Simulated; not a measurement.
## ZnS (Wurtzite-2H, P6_3mc): ε∞ across the axis, mean against k divisions along a1, fitted and tested on a withheld row

The database entry behind the starting cell differs from later determinations by our own check (about 0.4 % short), so it need not match the best structure at ambient conditions.

System: ZnS (Wurtzite-2H, P6_3mc), 2 S and 2 Zn in the cell. Cell as run: a = 3.738, b = 3.738, c = 6.143 Å, angles 90.0, 90.0, 120.0°, 4 atoms. From the study “ZnS (Wurtzite-2H, P6_3mc): the dielectric response against the k mesh”.

Method: DFT LDA, scalar-relativistic, plane waves, PAW; PAW set soft_1. Settings shared by all rows: cutoff 420 eV. The highest mode without the field stays within 1 cm⁻¹ of its last value from 6 divisions on. The PAW files were made for PBE; the program adapts parts of them to the functional of the run, but their partial waves stay those of PBE, an approximation that was not tested in this session. Only the zone centre was solved, so an instability at another wavevector cannot show here.

One cell throughout; the field response is solved on the k mesh of the run itself. The axis is the Cartesian z axis of the cell.

Computed values, one withheld:

```
k divisions along a1  ε∞ across the axis, mean
                   4                    5.6104
                   6                    5.9370
                   8                    6.0248
                  10                    6.0492
                  12                    6.0562
                  14                    6.0585
                  16                         ?
```

Q: What ε∞ across the axis, mean should the row at k divisions along a1 = 16 hold? Fit a suitable law to the other rows.

**Law.** In an insulator the error of a k mesh falls about exponentially with the number of divisions N, so ε∞ is a straight line in u = exp(−N/N₀); trying N₀ in steps of 0.1 on the rows given, the residuals are least at N₀ = 1.6. Only rows from 6 divisions up are used. In symbols, ε∞ = c0 + c1 u.

**Fit.** Least squares on 5 rows: the means are 0.00657959 for u and 6.02514 for the value; the sums about the means are Sxx = 3.8610e-4 and Sxy = -0.00200625. So c1 = Sxy/Sxx = -5.19622 and c0 = 6.02514 − c1 × 0.00657959 = 6.05933.

```
k divisions along a1  computed      fit  computed − fit
                   6    5.9370  5.93713        -0.00013
                   8    6.0248  6.02432         0.00048
                  10    6.0492  6.04930        -0.00010
                  12    6.0562  6.05646        -0.00026
                  14    6.0585  6.05851        -0.00001
```

The intercept, 6.0593, is this law's estimate for an infinitely dense mesh; one exponential need not hold in the tail.

**Prediction.** At k divisions along a1 = 16 the law predicts 6.05909. The computed value is 6.0592, 0.00011 above the prediction (under 0.1 % of it). The row lies beyond the fitted rows, so this is an extrapolation. The miss is smaller than the rms residual of the fit, 0.00025.

Wall times in the study that this comes from, which may hold more runs than are used here (LDA, ZnS, 4 atoms, cutoff 420 eV), all on 4 threads of Arm Neoverse V2, shared host:

| run | k-mesh | runs | wall time |
| --- | --- | --- | --- |
| cell relaxation | 9×9×6 | 2 | 7 to 19 s each |
| DFPT phonons | 4×4×3 | 1 | 11 s |
| DFPT phonons | 6×6×4 | 1 | 25 s |
| DFPT phonons | 8×8×5 | 1 | 49 s |
| DFPT phonons | 10×10×7 | 1 | 1.7 min |
| DFPT phonons | 12×12×8 | 1 | 2.7 min |
| DFPT phonons | 14×14×9 | 1 | 4.2 min |
| DFPT phonons | 16×16×11 | 1 | 6.6 min |

[Logs are printed without paths, hosts, clocks, repeated set-up lines and the standing remarks that a program may print on its own settings, such as how far it seeks lower states.]

[Hosts, paths, dates, database ids (printed as entryN), source tags and the programs' standing remarks are cut or masked in the printed files.]
